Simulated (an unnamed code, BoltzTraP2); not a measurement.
**Carriers in MgTe**

Wanted: the gap, valleys, effective masses and constant-relaxation-time transport of MgTe.

Program: the unnamed code. Level of theory: DFT LDA, scalar-relativistic, plane waves, PAW. Results are calculated unless marked as measured.

This is a report of a sequence of runs, with most program output left out.

## Step 1: Starting point

It takes space group P6_3/mmc (No. 194, hexagonal). Conventional cell: a = 4.214 Å, b = 4.214 Å, c = 6.862 Å, α = 90.00°, β = 90.00°, γ = 120.00°. Nearest to Mg lie 6 Te at 2.98 Å. Te has 6 Mg at 2.98 Å nearest. Farther neighbours and most contacts between anions are not listed.

## Step 2: A first look on a coarse mesh

A coarse mesh with broad smearing shows cheaply whether there is a gap and how far the cell is from rest. The later settings follow from it.

File input.yaml:

```yaml
crystal:
  lattice:
    - [4.214294, 0.0, 0.0]
    - [-2.107147, 3.649686, 0.0]
    - [0.0, 0.0, 6.862112]
  atoms:
    - { symbol: Mg, position: [0.0, 0.0, 0.5] }
    - { symbol: Mg, position: [0.0, 0.0, 0.0] }
    - { symbol: Te, position: [0.333333, 0.666667, 0.25] }
    - { symbol: Te, position: [0.666667, 0.333333, 0.75] }
kpoints:
  mp_grid: { grid: [6, 6, 4] }
hamiltonian:
  xc: lda
scf:
  occupations: { method: gaussian, width: 0.1 }
output:
  forces: true
  stress: true
  eigenvalues: true
```

Launch:

```console
$ dft run input.yaml --threads 2 --pin off --max-ram 5120MiB --backend cpu --events-out ev --progress --plain --runs-dir out
```

Wall time 2 s (2 threads of Arm Neoverse V1, shared host); peak memory 0.36 GiB; 3.9 s of CPU time.

Numbers from this step:

```
free energy                         : -17460.9984 eV
pressure                            : -2.571 GPa
energy per atom                     : -4365.2496 eV
volume per atom                     : 26.39 Å³
VBM k                               : 0, 0, 0
CBM k                               : 0.3333, 0.3333, 0
gap on the ground-state mesh        : 0.7558 eV
direct gap on the ground-state mesh : 1.681 eV
```

The cell starts stretched (-2.6 GPa), and the mesh shows a gap of 0.76 eV.

## Step 3: Relaxing the structure

Gaps and masses hang on the geometry, which is therefore relaxed at this level first.

input.yaml, the sections that differ from step 2:

```yaml
kpoints:
  mp_grid: { grid: [9, 9, 4] }
scf:
  occupations: { method: gaussian, width: 0.02 }
output:
  forces: true
  stress: true
  eigenvalues: true
  write_density: true
  write_potential: true
  elf: true
  volumetric_format: npy
relax:
  adjacent_minimum: "off"
  f_tol: 0.005
  max_steps: 80
  cell: { stress_tol: 0.05 }
# crystal, hamiltonian: as in step 2
```

Wall time 19 s (2 threads); peak memory 0.41 GiB; 37 s of CPU time.

Relaxation path:

| step | energy less that of the first step (eV) | largest force component (eV/Å) | pressure (GPa) | volume (Å³) |
| --- | --- | --- | --- | --- |
| 1 | 0.0000 | 0.0000 | -2.59 | 105.55 |
| 2 | -0.0409 | 0.0000 | 1.18 | 97.82 |
| 3 | -0.0483 | 0.0000 | -0.10 | 100.11 |
| 4 | -0.0484 | 0.0000 | -0.01 | 99.94 |
| 5* | -0.0476 | 0.0000 | -0.01 | 99.94 |

Relaxation steps marked * repeat the geometry before them on a plane-wave basis chosen anew for their cell, so energy and pressure can jump there.

The run keeps the 24 symmetry operations that it works with, so distortions that break them were not tested.

| conventional cell, symmetrised | before | after | change |
| --- | --- | --- | --- |
| a (Å) | 4.214 | 4.137 | -1.8 % |
| b (Å) | 4.214 | 4.137 | -1.8 % |
| c (Å) | 6.862 | 6.744 | -1.7 % |
| volume (Å³/atom) | 26.39 | 24.99 | -5.3 % |

The relaxed structure:

```xyz
4
Lattice="4.1366 0.0000 0.0000 -2.0683 3.5824 0.0000 0.0000 0.0000 6.7444" Properties=species:S:1:pos:R:3 pbc="T T T"
Mg    0.0000    0.0000    3.3722
Mg    0.0000    0.0000    0.0000
Te    0.0000    2.3882    1.6861
Te    2.0683    1.1941    5.0583
```

Numbers from this step:

```yaml
free_energy: -17461.0542 eV
pressure: -0.01024 GPa
energy_per_atom: -4365.2636 eV
volume_per_atom: 24.99 Å³
gap_on_the_ground_state_mesh: 0.7663 eV
direct_gap_on_the_ground_state_mesh: 2.028 eV
```

Valence density in the ac plane at fractional y = 1.000, with atoms of Mg within 0.2 Å of it. It is the smooth field of the valence electrons, not physical close to the nuclei.

Values in e/Å³, 22 rows by 14 columns, each cell a mean:
```
17  8  1  0  0  0  0  0  0  0  0  0  3 11
 4  2  0  0  0  0  0  0  0  0  0  0  1  2
 0  0  0  0  0  0  0  0  0  0  0  0  0  0
 0  0  0  0  0  0  0  0  0  0  0  0  0  0
 0  0  0  0  0  0  0  0  0  0  0  0  0  0
 0  0  0  0  0  0  0  0  0  0  0  0  0  0
 0  0  0  0  0  0  0  0  0  0  0  0  0  0
 0  0  0  0  0  0  0  0  0  0  0  0  0  0
 1  1  0  0  0  0  0  0  0  0  0  0  0  1
12  6  1  0  0  0  0  0  0  0  0  0  2  8
26 13  1  0  0  0  0  0  0  0  0  0  4 17
17  8  1  0  0  0  0  0  0  0  0  0  3 11
 4  2  0  0  0  0  0  0  0  0  0  0  1  2
 0  0  0  0  0  0  0  0  0  0  0  0  0  0
 0  0  0  0  0  0  0  0  0  0  0  0  0  0
 0  0  0  0  0  0  0  0  0  0  0  0  0  0
 0  0  0  0  0  0  0  0  0  0  0  0  0  0
 0  0  0  0  0  0  0  0  0  0  0  0  0  0
 0  0  0  0  0  0  0  0  0  0  0  0  0  0
 1  1  0  0  0  0  0  0  0  0  0  0  0  1
12  6  1  0  0  0  0  0  0  0  0  0  2  8
26 13  1  0  0  0  0  0  0  0  0  0  4 17
```
Columns run along a (4.1 Å), rows up along c (6.7 Å). Atoms in or near the plane, at fractional coordinates: Mg at (0.00, 0.50), Mg at (0.00, 0.00).

Electrostatic potential energy in the ac plane at fractional y = 1.000, with atoms of Mg within 0.2 Å of it. With pseudopotentials it is smooth inside the atoms' cores, unlike the true potential.

Values in eV, 22 rows by 14 columns, each cell a mean:
```
-57 -48 -14   1   8  10  11  11  11   9   6  -1 -28 -52
-33 -22  -3   4   8  10  11  11  11  10   7   3 -10 -26
 -2   0   5   7   9  10   9   9   9  10   9   7   3  -1
  6   6   8   9   9   9   7   7   8   9   9   9   7   6
  9   9  10  10   9   8   6   5   6   8  10  10  10   9
  9  10  10  10   9   7   5   4   6   8  10  10  10  10
  7   8   9  10   9   8   7   6   7   9  10  10   9   8
  1   3   6   8   9   9   9   9   9   9   9   8   5   2
-17 -10   1   5   9  10  10  10  10  10   8   4  -3 -13
-54 -41 -11   2   8  10  11  11  11  10   6   0 -22 -46
-58 -56 -19   0   7  10  11  11  11   9   5  -3 -36 -57
-57 -48 -14   1   8  10  11  11  11   9   6  -1 -28 -52
-33 -22  -3   4   8  10  11  11  11  10   7   3 -10 -26
 -2   0   5   7   9  10   9   9   9  10   9   7   3  -1
  6   6   8   9   9   9   7   7   8   9   9   9   7   6
  9   9  10  10   9   8   6   5   6   8  10  10  10   9
  9  10  10  10   9   8   5   4   6   8  10  10  10  10
  7   8   9  10   9   8   7   6   7   9  10  10   9   8
  1   3   6   8   9   9   9   9   9   9   9   8   5   2
-17 -10   1   5   9  10  10  10  10  10   8   4  -3 -13
-54 -41 -11   2   8  10  11  11  11  10   6   0 -22 -46
-58 -56 -19   0   7  10  11  11  11   9   5  -3 -36 -57
```
Columns run along a (4.1 Å; values clipped at the 3rd and 97th percentile), rows up along c (6.7 Å). Atoms in or near the plane, at fractional coordinates: Mg at (0.00, 0.50), Mg at (0.00, 0.00).

ELF in the ac plane at fractional y = 1.000, with atoms of Mg within 0.2 Å of it. It is the smooth field of the valence electrons, not physical close to the nuclei.

Values, 22 rows by 14 columns, each cell a mean:
```
0.33 0.40 0.22 0.05 0.17 0.23 0.22 0.22 0.23 0.23 0.11 0.06 0.34 0.38
0.36 0.29 0.09 0.11 0.35 0.42 0.42 0.42 0.43 0.42 0.25 0.08 0.16 0.32
0.07 0.05 0.12 0.33 0.56 0.61 0.62 0.61 0.62 0.60 0.49 0.26 0.07 0.06
0.09 0.12 0.28 0.48 0.63 0.66 0.65 0.64 0.66 0.66 0.58 0.43 0.20 0.11
0.16 0.20 0.35 0.51 0.65 0.66 0.62 0.61 0.64 0.66 0.61 0.47 0.28 0.19
0.17 0.21 0.35 0.51 0.64 0.66 0.61 0.60 0.63 0.66 0.61 0.47 0.28 0.19
0.12 0.16 0.32 0.50 0.64 0.67 0.64 0.63 0.65 0.67 0.60 0.46 0.25 0.15
0.05 0.06 0.17 0.39 0.59 0.64 0.64 0.63 0.64 0.63 0.53 0.33 0.10 0.06
0.25 0.17 0.06 0.17 0.44 0.51 0.52 0.52 0.52 0.50 0.35 0.12 0.08 0.20
0.38 0.40 0.18 0.06 0.21 0.28 0.27 0.27 0.28 0.28 0.14 0.06 0.29 0.40
0.23 0.37 0.28 0.06 0.12 0.17 0.16 0.15 0.16 0.17 0.08 0.08 0.38 0.32
0.33 0.40 0.22 0.05 0.17 0.23 0.22 0.22 0.23 0.23 0.11 0.06 0.34 0.38
0.36 0.29 0.09 0.11 0.35 0.42 0.42 0.42 0.43 0.42 0.25 0.08 0.16 0.32
0.07 0.05 0.12 0.33 0.56 0.61 0.62 0.61 0.62 0.60 0.49 0.26 0.07 0.06
0.09 0.12 0.28 0.48 0.63 0.66 0.65 0.64 0.66 0.66 0.59 0.43 0.20 0.11
0.16 0.20 0.35 0.51 0.65 0.66 0.62 0.61 0.64 0.66 0.61 0.47 0.28 0.19
0.17 0.21 0.35 0.51 0.65 0.66 0.61 0.60 0.63 0.66 0.61 0.47 0.28 0.19
0.12 0.16 0.33 0.50 0.64 0.67 0.64 0.63 0.65 0.67 0.60 0.46 0.25 0.15
0.05 0.06 0.17 0.39 0.59 0.64 0.64 0.63 0.64 0.63 0.53 0.33 0.10 0.06
0.25 0.17 0.06 0.17 0.44 0.51 0.52 0.52 0.52 0.50 0.35 0.12 0.08 0.20
0.38 0.40 0.18 0.06 0.21 0.28 0.27 0.27 0.28 0.28 0.14 0.06 0.29 0.40
0.23 0.37 0.28 0.06 0.12 0.17 0.16 0.15 0.16 0.17 0.08 0.08 0.38 0.32
```
Columns run along a (4.1 Å), rows up along c (6.7 Å). Atoms in or near the plane, at fractional coordinates: Mg at (0.00, 0.50), Mg at (0.00, 0.00).

## Step 4: Tight relaxation

The runs that follow take small differences, which need a base closer to rest than an ordinary relaxation gives.

input.yaml, the sections that differ from step 3:

```yaml
crystal:
  lattice:
    - [4.1365573261, 0.0, 0.0]
    - [-2.0682786631, 3.5823637286, 0.0]
    - [0.0, 0.0, 6.7443504238]
  atoms:
    - { symbol: Mg, position: [0.0, 0.0, 0.5] }
    - { symbol: Mg, position: [0.0, 0.0, 0.0] }
    - { symbol: Te, position: [0.3333333333, 0.6666666667, 0.25] }
    - { symbol: Te, position: [0.6666666667, 0.3333333333, 0.75] }
scf:
  occupations: { method: fixed }
relax:
  adjacent_minimum: "off"
  f_tol: 0.001
  max_steps: 60
  cell: { stress_tol: 0.01 }
# kpoints, hamiltonian, output: as in step 3
```

Run time: 13 s. Hardware: 2 threads; peak memory 0.4 GiB.

Little changed from the start: no atom moved by 0.005 Å and no cell edge by 0.1 %.

Numbers from this step:

```yaml
pressure: -5.04e-7 GPa
volume_per_atom: 24.98 Å³
gap_on_the_ground_state_mesh: 0.7644 eV
direct_gap_on_the_ground_state_mesh: 2.025 eV
```

ELF in the ac plane at fractional y = 0.000, with atoms of Mg within 0.2 Å of it. It is the smooth field of the valence electrons, not physical close to the nuclei.

Ten even steps from '0' (0.05) to '9' (0.67), each cell a mean:
```
45201222220045
53004666653014
00148999987300
01369999998620
12479999998632
12479998999632
11479999998631
00158999997400
31016777774102
55202333331035
25301111110054
45201222220045
53004666653014
00148999987300
01369999998620
12479999999632
12479998999632
11479999998631
00158999997400
31016777774102
55202333331035
25301111110054
```
Columns run along a (4.1 Å), rows up along c (6.7 Å). Atoms in or near the plane, at fractional coordinates: Mg at (0.00, 0.50), Mg at (0.00, 0.00).

Valence density in the ac plane at fractional y = 0.000, with atoms of Mg within 0.2 Å of it. It is the smooth field of the valence electrons, not physical close to the nuclei.

Ten steps, logarithmic in the rise over the least value, from '0' (0 e/Å³) to '9' (26 e/Å³), each cell a mean:
```
97200000000058
54100000000024
00000000000000
00000011100000
00000111110000
00000111110000
00000011100000
00000000000000
32000000000012
86200000000047
98300000000069
97200000000058
54100000000024
00000000000000
00000011100000
00000111110000
00000111110000
00000011100000
00000000000000
32000000000012
86200000000047
98300000000069
```
Columns run along a (4.1 Å), rows up along c (6.7 Å). Atoms in or near the plane, at fractional coordinates: Mg at (0.00, 0.50), Mg at (0.00, 0.00).

Electrostatic potential energy in the ac plane at fractional y = 0.000, with atoms of Mg within 0.2 Å of it. With pseudopotentials it is smooth inside the atoms' cores, unlike the true potential.

Ten even steps from '0' (-58 eV) to '9' (11 eV), each cell a mean:
```
01689999999840
35789999999864
88999999999988
99999999999999
99999999999999
99999999999999
99999999999999
88999999999998
56899999999976
02689999999851
00589999999730
01689999999840
35789999999864
88999999999988
99999999999999
99999999999999
99999999999999
99999999999999
88999999999998
56899999999976
02689999999851
00589999999730
```
Columns run along a (4.1 Å; values clipped at the 3rd and 97th percentile), rows up along c (6.7 Å). Atoms in or near the plane, at fractional coordinates: Mg at (0.00, 0.50), Mg at (0.00, 0.00).

## Step 5: Band mesh and path

Transport needs the bands over the whole zone. They are solved at fixed density on 18×18×10 points, with empty bands.

File input.yaml:

```yaml
crystal:
  lattice:
    - [4.136788616, 0.0, 0.0]
    - [-2.068394308, 3.5825640315, 0.0]
    - [0.0, 0.0, 6.7423476811]
  atoms:
    - { symbol: Mg, position: [0.0, 0.0, 0.5] }
    - { symbol: Mg, position: [0.0, 0.0, 0.0] }
    - { symbol: Te, position: [0.3333333333, 0.6666666667, 0.25] }
    - { symbol: Te, position: [0.6666666667, 0.3333333333, 0.75] }
kpoints:
  mp_grid: { grid: [9, 9, 4] }
  band_path:
    path:
      - [[0.0, 0.0, 0.0], [0.5, 0.0, 0.0], [0.33333333, 0.33333333, 0.0], [0.0, 0.0, 0.0], [0.0, 0.0, 0.5], [0.5, 0.0, 0.5], [0.33333333, 0.33333333, 0.5], [0.0, 0.0, 0.5]]
      - [[0.5, 0.0, 0.5], [0.5, 0.0, 0.0]]
      - [[0.33333333, 0.33333333, 0.5], [0.33333333, 0.33333333, 0.0]]
    npoints: 8
hamiltonian:
  xc: lda
scf:
  occupations: { method: gaussian, width: 0.01 }
  n_extra_bands: 10
output:
  eigenvalues: true
  boltztrap: { nscf_kmesh: [18, 18, 10] }
checkpoint:
  read: start.run
  write: ck
  compress: false
  write_wavefunctions: false
  write_every: 100000
```

The job ended after 20 s (2 threads; peak memory 0.57 GiB; 40 s of CPU time).

Electronic bands along the path, in eV, zero at the Fermi level of the run; v1 is the highest filled band, c1 the lowest empty one:

| point | v4 | v3 | v2 | v1 | c1 | c2 | c3 | c4 |
| --- | --- | --- | --- | --- | --- | --- | --- | --- |
| Γ | -1.00 | -0.54 | -0.54 | -0.38 | 1.64 | 2.60 | 4.71 | 4.99 |
| halfway | -2.74 | -1.87 | -0.89 | -0.68 | 2.64 | 3.11 | 3.26 | 4.65 |
| M | -3.48 | -2.44 | -2.39 | -1.01 | 1.79 | 2.07 | 2.90 | 4.04 |
| halfway | -3.28 | -3.07 | -2.41 | -2.05 | 1.10 | 3.26 | 4.39 | 4.83 |
| K | -3.41 | -3.35 | -2.72 | -2.72 | 0.38 | 5.53 | 5.82 | 5.82 |
| halfway | -3.40 | -1.83 | -1.46 | -1.04 | 2.48 | 3.62 | 4.33 | 4.41 |
| Γ | -1.00 | -0.54 | -0.54 | -0.38 | 1.64 | 2.60 | 4.71 | 4.99 |
| halfway | -0.93 | -0.93 | -0.60 | -0.60 | 2.31 | 2.65 | 4.70 | 4.70 |
| A | -0.76 | -0.76 | -0.76 | -0.76 | 2.66 | 2.66 | 4.63 | 4.63 |
| halfway | -2.23 | -2.23 | -1.37 | -1.37 | 2.47 | 2.47 | 4.68 | 4.68 |
| L | -1.98 | -1.98 | -1.82 | -1.82 | 1.71 | 1.71 | 3.17 | 3.17 |
| halfway | -3.20 | -3.20 | -1.33 | -1.33 | 2.24 | 2.24 | 4.14 | 4.14 |
| H | -4.24 | -4.24 | -1.15 | -1.15 | 3.02 | 3.02 | 3.02 | 3.02 |
| halfway | -2.47 | -2.47 | -1.62 | -1.62 | 3.01 | 3.01 | 4.65 | 4.65 |
| A | -0.76 | -0.76 | -0.76 | -0.76 | 2.66 | 2.66 | 4.63 | 4.63 |
| jump to L | -1.98 | -1.98 | -1.82 | -1.82 | 1.71 | 1.71 | 3.17 | 3.17 |
| halfway | -2.95 | -2.24 | -1.85 | -1.29 | 1.23 | 2.04 | 3.79 | 4.09 |
| M | -3.48 | -2.44 | -2.39 | -1.01 | 1.79 | 2.07 | 2.90 | 4.04 |
| jump to H | -4.24 | -4.24 | -1.15 | -1.15 | 3.02 | 3.02 | 3.02 | 3.02 |
| halfway | -3.96 | -3.79 | -1.85 | -1.85 | 1.20 | 4.07 | 4.07 | 5.15 |
| K | -3.41 | -3.35 | -2.72 | -2.72 | 0.38 | 5.53 | 5.82 | 5.82 |

On this path the gap is indirect, 0.76 eV, with the valence top at Γ and the conduction bottom at K. The least direct gap is 2.02 eV.

## Step 6: Locating the extrema

An extremum need not lie on a mesh point. Small steps around each candidate give slope and curvature, and a Newton step moves towards the true extremum.

input.yaml, the sections that differ from step 5:

```yaml
kpoints:
  mp_grid: { grid: [9, 9, 4] }
output:
  eigenvalues: true
  eigenstates:
    kpoints:
      - [0.0, -0.5, 0.3]
      - [0.030677657, -0.515338829, 0.3]
      - [0.0, -0.47343237, 0.3]
      - [0.0, -0.5, 0.35]
      - [0.021692379, -0.492060038, 0.3]
      - [0.021692379, -0.529632341, 0.3]
      - [0.021692379, -0.51084619, 0.335355339]
      - [0.021692379, -0.51084619, 0.264644661]
      - [0.0, -0.481213848, 0.335355339]
      - [0.0, -0.481213848, 0.264644661]
      - [-0.030677657, -0.484661171, 0.3]
      - [0.0, -0.52656763, 0.3]
      - [0.0, -0.5, 0.25]
      - [-0.021692379, -0.507939962, 0.3]
      - [-0.021692379, -0.470367659, 0.3]
      - [-0.021692379, -0.48915381, 0.264644661]
      - [-0.021692379, -0.48915381, 0.335355339]
      - [0.0, -0.518786152, 0.264644661]
      - [0.0, -0.518786152, 0.335355339]
# crystal, hamiltonian, scf, checkpoint: as in step 5
```

Wall time 4.4 s (2 threads); peak memory 0.38 GiB.

## Step 7: Locating the extrema

input.yaml, the sections that differ from step 6:

```yaml
output:
  eigenvalues: true
  eigenstates:
    kpoints:
      - [0.0, -0.5, 0.319284499]
      - [0.010225886, -0.505112943, 0.319284499]
      - [0.0, -0.491144123, 0.319284499]
      - [0.0, -0.5, 0.335951166]
      - [0.007230793, -0.497353346, 0.319284499]
      - [0.007230793, -0.509877447, 0.319284499]
      - [0.007230793, -0.503615397, 0.331069612]
      - [0.007230793, -0.503615397, 0.307499386]
      - [0.0, -0.493737949, 0.331069612]
      - [0.0, -0.493737949, 0.307499386]
      - [-0.010225886, -0.494887057, 0.319284499]
      - [0.0, -0.508855877, 0.319284499]
      - [0.0, -0.5, 0.302617832]
      - [-0.007230793, -0.502646654, 0.319284499]
      - [-0.007230793, -0.490122553, 0.319284499]
      - [-0.007230793, -0.496384603, 0.307499386]
      - [-0.007230793, -0.496384603, 0.331069612]
      - [0.0, -0.506262051, 0.307499386]
      - [0.0, -0.506262051, 0.331069612]
# crystal, kpoints, hamiltonian, scf, checkpoint: as in step 6
```

The job ended after 4.5 s (2 threads; peak memory 0.38 GiB).

## Step 8: Curvature at the band edges

The curvature is taken from levels at small steps around each extremum, in 13 directions and at two step lengths.

input.yaml, the sections that differ from step 7:

```yaml
output:
  eigenvalues: true
  eigenstates:
    kpoints:
      - [0.333333333, 0.333333333, 0.0]
      - [0.338600456, 0.330699772, 0.0]
      - [0.333333333, 0.337894796, 0.0]
      - [0.333333333, 0.333333333, 0.008584624]
      - [0.337057752, 0.334696565, 0.0]
      - [0.337057752, 0.328245683, 0.0]
      - [0.337057752, 0.331471124, 0.006070246]
      - [0.337057752, 0.331471124, -0.006070246]
      [... 151 more points cut here ...]
# crystal, kpoints, hamiltonian, scf, checkpoint: as in step 7
```

The job ended after 13 s (2 threads; peak memory 0.49 GiB).

Numbers from this step:

- gap: 0.7644 eV
- least direct gap at the extrema: 2.025 eV

Principal masses from central differences at 0.008 and 0.03 1/Å; none where several bands meet, where no mass tensor could be fitted or where the gap at the point is too small for a parabola. Band extrema:

| band | point | k1 | k2 | k3 | valleys in the zone | degeneracy | E - E_VBM (eV) | direct gap there (eV) | m1 (m_e) | m2 (m_e) | m3 (m_e) | DOS mass of one valley (m_e) | conductivity mass (m_e) | non-parabolicity (1/eV) |
| --- | --- | --- | --- | --- | --- | --- | --- | --- | --- | --- | --- | --- | --- | --- |
| conduction | K | 0.3333 | 0.3333 | 0 | 2 | 1 | 0.7644 | 3.105 | 0.224 | 0.317 | 0.317 | 0.282 | 0.279 | - |
| conduction | (0,-0.5,0.32) | 0 | -0.5 | 0.3195 | 6 | 1 | 1.531 | 2.583 | 0.175 | 0.227 | 0.669 | 0.299 | 0.258 | - |
| valence | Γ | 0 | 0 | 0 | 1 | 1 | 0 | 2.025 | 0.102 | 2.09 | 2.09 | 0.765 | 0.28 | 4 |

Cartesian directions of the cell. Directional masses, by row:

| band | point | branch from the edge | offset from the edge (eV) | m along 100 (m_e) | m along 010 (m_e) | m along 001 (m_e) | m along 110 (m_e) | m along 101 (m_e) | m along 011 (m_e) | m along 111 (m_e) |
| --- | --- | --- | --- | --- | --- | --- | --- | --- | --- | --- |
| conduction | K | 1 | 0 | 0.317 | 0.317 | 0.224 | 0.317 | 0.263 | 0.263 | 0.279 |
| conduction | (0,-0.5,0.32) | 1 | 0 | 0.227 | 0.669 | 0.175 | 0.339 | 0.198 | 0.278 | 0.258 |
| valence | Γ | 1 | 0 | 2.06 | 2.06 | 0.102 | 2.06 | 0.195 | 0.195 | 0.28 |

The refined gap is 0.764 eV, within a few meV of the value on the ground-state mesh. Spin–orbit coupling is left out, and with these heavy atoms it can move the edges and change the masses.

(Part 1 of 3 ends here.)

[Launcher and loader lines and one remark on files are left out of these logs.]

[Logs are printed without paths, hosts, clocks, repeated set-up lines and the standing remarks that a program may print on its own settings, such as how far it seeks lower states.]

[Hosts, paths, dates, database ids (printed as entryN), source tags and the programs' standing remarks are cut or masked in the printed files.]
